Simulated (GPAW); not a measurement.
# Mg2Si (Fm-3m): G0W0 with GPAW, start to end, part 2 of 2

How does a plane-wave GW calculation on Mg2Si (Fm-3m) run from the first input to the gap?

GPAW 26.7.0; PBE and many-body steps on it, plane waves. Known limits of the many-body steps: not at the basis limit; coarse k mesh.

So far. Step 3 (Bands along the symmetry lines): The gap is 0.204 eV, as in the run before at this level. Step 4 (Empty states on the mesh, 4×4×4 mesh, 277 bands): On this mesh the gap is 0.204 eV.

## 5. Screening and self-energy, 4×4×4 mesh, 267 bands, screening to 150 eV

G0W0 replaces the xc potential by the self-energy, built once from these orbitals. Only a window of levels is corrected, while the sums run over the empty bands that the input names.

This step: G0W0 on PBE, plane waves, PAW.

run.py

```python
import json
import numpy as np
from gpaw.mpi import world
from gpaw.response.g0w0 import G0W0

gw = G0W0('full.gpw',
    filename='gw',
    kpts=[0, 5],
    bands=(10, 14),
    ecut=150,
    nbands=267,
    integrate_gamma='WS',
    ppa=True)
gw.calculate()
res = {mode: {k: v for k, v in r.items() if k != 'sigma_eskwn'}
       for mode, r in gw.all_results.items()}

if world.rank == 0:
    with open('result.json', 'w') as f:
        json.dump(res, f, default=lambda x: x.tolist())
```

On the command line:

```console
mpirun -n 8 gpaw python run.py
```

Numbers of over 12 decimals in the logs are rounded to 6 here.

Output:

```text
Using integrator: PointIntegrator
FrequencyGridDescriptor(from 0.000+0.000j to 0.000+27.211j eV, 2 points)
Nonperiodic BCs:  [False False False]
Using integrator: PointIntegrator
FrequencyGridDescriptor(from 0.000+0.000j to 0.000+27.211j eV, 2 points)
Nonperiodic BCs:  [False False False]
  ___  _ _ _
 |   || | | |
 | | || | | |
 |__ ||_____|
 |___|

BZ k-points: Symmetries present (total): 48

  [... matrices ...]
64 k-points: 4 x 4 x 4 Monkhorst-Pack grid + [1/8,1/8,1/8]
8 k-points in the irreducible part of the Brillouin zone
       k-points in crystal coordinates                weights
   0:     0.00000000    0.00000000    0.00000000          1/64
   1:     0.25000000    0.25000000    0.00000000          6/64
   2:     0.25000000    0.25000000    0.25000000          8/64
   3:     0.50000000    0.25000000   -0.25000000          6/64
   4:     0.50000000    0.25000000    0.25000000         12/64
   5:     0.50000000    0.50000000    0.00000000          3/64
   6:     0.50000000    0.50000000    0.25000000         24/64
   7:     0.50000000    0.50000000    0.50000000          4/64

Distributing spins, k-points and bands (1 x 2 x 4) over 8 processes
Number of blocks: 1

Quasi particle states:
k-points (IBZ indices): [0, 5]
Band range: (10, 14)
  [... matrices ...]
Computational parameters:
Plane wave cut-off: 150 eV
Number of bands: 267
Coulomb cutoff: None
Broadening: 0.1 eV

fxc modes: GW
Kernel: RPA
Using Godby-Needs plasmon-pole approximation:
  Fitting energy: i*E0, E0 = 1.000 Hartree
Summing all q:

Calculating screened Coulomb potential
No Coulomb truncation
FrequencyGridDescriptor(from 0.000+0.000j to 0.000+27.211j eV, 2 points)
Removing empty qpoint cache files...

Calculating chi0 body with:
    Ground state adapter containing:
    Number of spins: 1
    Number of kpoints: 64
    Number of irreducible kpoints: 8
    Number of completely occupied states: 12
    Number of partially occupied states: 12
    Occupied states memory: 2.53125 M / cpu

    Linear response parametrization:
    q_c: [0.0, 0.0, 0.0]
    Number of frequency points: 2
    Planewave cutoff: 150.0
    Number of bands: 267
    Number of planewaves: 283
    Broadening (eta): 1e-06
    comm.size: 8
    kncomm.size: 8
    blockcomm.size: 1

    Memory estimate of potentially large arrays:
        chi0_wGG: 2.444122 M / cpu
Integrating chi0 body.

Symmetries of q_c:
    Direct symmetries (Uq -> q): 48
    Indirect symmetries (TUq -> q): 0
In total 48 allowed symmetries.

  [... matrices ...]
8 groups of equivalent kpoints. 87.5% reduction.

Integral kind: response function
Integrating chi0 head and wings.

Symmetries of q_c:
    Direct symmetries (Uq -> q): 48
    Indirect symmetries (TUq -> q): 0
In total 48 allowed symmetries.

  [... matrices ...]
8 groups of equivalent kpoints. 87.5% reduction.

Integral kind: response function wings

Calculating chi0 body with:
    Ground state adapter containing:
    Number of spins: 1
    Number of kpoints: 64
    Number of irreducible kpoints: 8
    Number of completely occupied states: 12
    Number of partially occupied states: 12
    Occupied states memory: 2.53125 M / cpu

    Linear response parametrization:
[... the further q-points ...]

Results:
f:      Occupation numbers
eps:     KS-eigenvalues [eV]
vxc:     KS vxc [eV]
exx:     Exact exchange [eV]
sigma:   Self-energies [eV]
dsigma:  Self-energy derivatives
Z:       Renormalization factors
qp:      QP-energies [eV]

k-point 0 (0): (0.000, 0.000, 0.000)                GW
band       f     eps     vxc     exx   sigma  dsigma       Z      qp
                                                                   GW
  10   1.000   4.109 -11.334 -12.532   0.443  -0.322   0.757   3.537
  11   1.000   4.109 -11.334 -12.532   0.443  -0.322   0.757   3.538
  12   0.000   5.991 -11.117  -7.024  -4.153  -0.303   0.767   5.946
  13   0.000   6.677  -9.855  -5.880  -3.974  -0.321   0.757   6.678

k-point 1 (5): (0.500, 0.500, 0.000)                GW
band       f     eps     vxc     exx   sigma  dsigma       Z      qp
                                                                   GW
  10   1.000   2.166 -10.687 -12.832   1.299  -0.342   0.745   1.537
  11   1.000   2.166 -10.687 -12.832   1.299  -0.342   0.745   1.537
  12   0.000   4.313  -8.128  -4.841  -3.511  -0.284   0.779   4.139
  13   0.000   4.524  -9.799  -6.324  -3.506  -0.295   0.772   4.500
```

It took 66 s on 8 MPI ranks of Intel Xeon Platinum 8488C (Sapphire Rapids), shared host; peak memory 2.7 GiB; 8.8 min of CPU time.

Numbers from this step:

```
G0W0 gap on the points computed              : 0.6013 eV
least direct G0W0 gap on the computed points : 2.408 eV
Z at the valence top                         : 0.7567
Z at the conduction bottom                   : 0.7789
starting gap on the mesh                     : 0.2040 eV
k of the valence top                         : 0, 0, 0
k of the conduction bottom                   : 0.5, 0.5, 0
```

The gap on the mesh goes from 0.20 eV to 0.60 eV, a correction of +0.40 eV.

Limits: finite bands, cutoff and mesh; coarse k mesh. v1 is the top filled band, c1 the lowest empty one. Levels before and after the correction, in eV, zero at the valence-band top of each column:

|  | conduction bottom | valence top |
| --- | --- | --- |
| Kohn-Sham | 0.20 | 0.00 |
| G0W0 | 0.60 | 0.00 |

|  | level | energy (eV) |
| --- | --- | --- |
| Kohn-Sham | Γ v2-v1 | 0.000 |
| Kohn-Sham | Γ c1 | 1.883 |
| Kohn-Sham | Γ c2 | 2.568 |
| Kohn-Sham | (0.5 0.5 0) v2-v1 | -1.943 |
| Kohn-Sham | (0.5 0.5 0) c1 | 0.204 |
| Kohn-Sham | (0.5 0.5 0) c2 | 0.415 |
| G0W0 | Γ v2-v1 | 0.000 |
| G0W0 | Γ c1 | 2.408 |
| G0W0 | Γ c2 | 3.140 |
| G0W0 | (0.5 0.5 0) v2-v1 | -2.001 |
| G0W0 | (0.5 0.5 0) c1 | 0.601 |
| G0W0 | (0.5 0.5 0) c2 | 0.962 |

## 6. Where the time went

Times are wall times on 8 MPI ranks of Intel Xeon Platinum 8488C (Sapphire Rapids), shared host, good to a factor of about two.

| step | time | share | memory (GiB) |
| --- | --- | --- | --- |
| ground state | 5.1 s | 6 % | 1.3 |
| bands along the symmetry lines | 6.3 s | 8 % | 1.4 |
| empty states on the mesh | 6.3 s | 8 % | 2.1 |
| screening and self-energy | 66 s | 79 % | 2.7 |

## 7. Outcome

```
PBE gap              : 0.20 eV, indirect
G0W0 gap on the mesh : 0.60 eV
GW settings          : 4×4×4 mesh, 267 bands, screening to 150 eV, Godby-Needs plasmon pole
known limits         : not at the basis limit; coarse k mesh
```

**Reading.** G0W0 moves the gap on the mesh from 0.20 eV to 0.60 eV (+0.40 eV), with Z of 0.76 and 0.78 at the edges. Only 2 of the mesh's irreducible points were corrected, so a valley elsewhere could overtake. The dearest step here is «screening and self-energy». Bands and cutoff are finite, so the gap is not at the basis limit. The miss can reach some tenths of an eV and take either sign; the mesh is an error of its own. These stock PAW sets were not made for GW. In the G0W0 run levels were corrected at 2 k points alone, so a gap called «on the mesh» is the least over those, and an edge elsewhere would be missed. The 4×4×4 mesh is coarse for this cell, which bears on the long-range parts of exchange and screening.

[Paths, hosts, dates, memory and timing lines, banners, echoed tables and standing remarks are left out of the program output.]

[Logs are printed without paths, hosts, clocks, repeated set-up lines and the standing remarks that a program may print on its own settings, such as how far it seeks lower states.]

[Runs of the session that timed out or met a known fault of the program may be left out.]

[Hosts, paths, dates, database ids (printed as entryN), source tags and the programs' standing remarks are cut or masked in the printed files.]
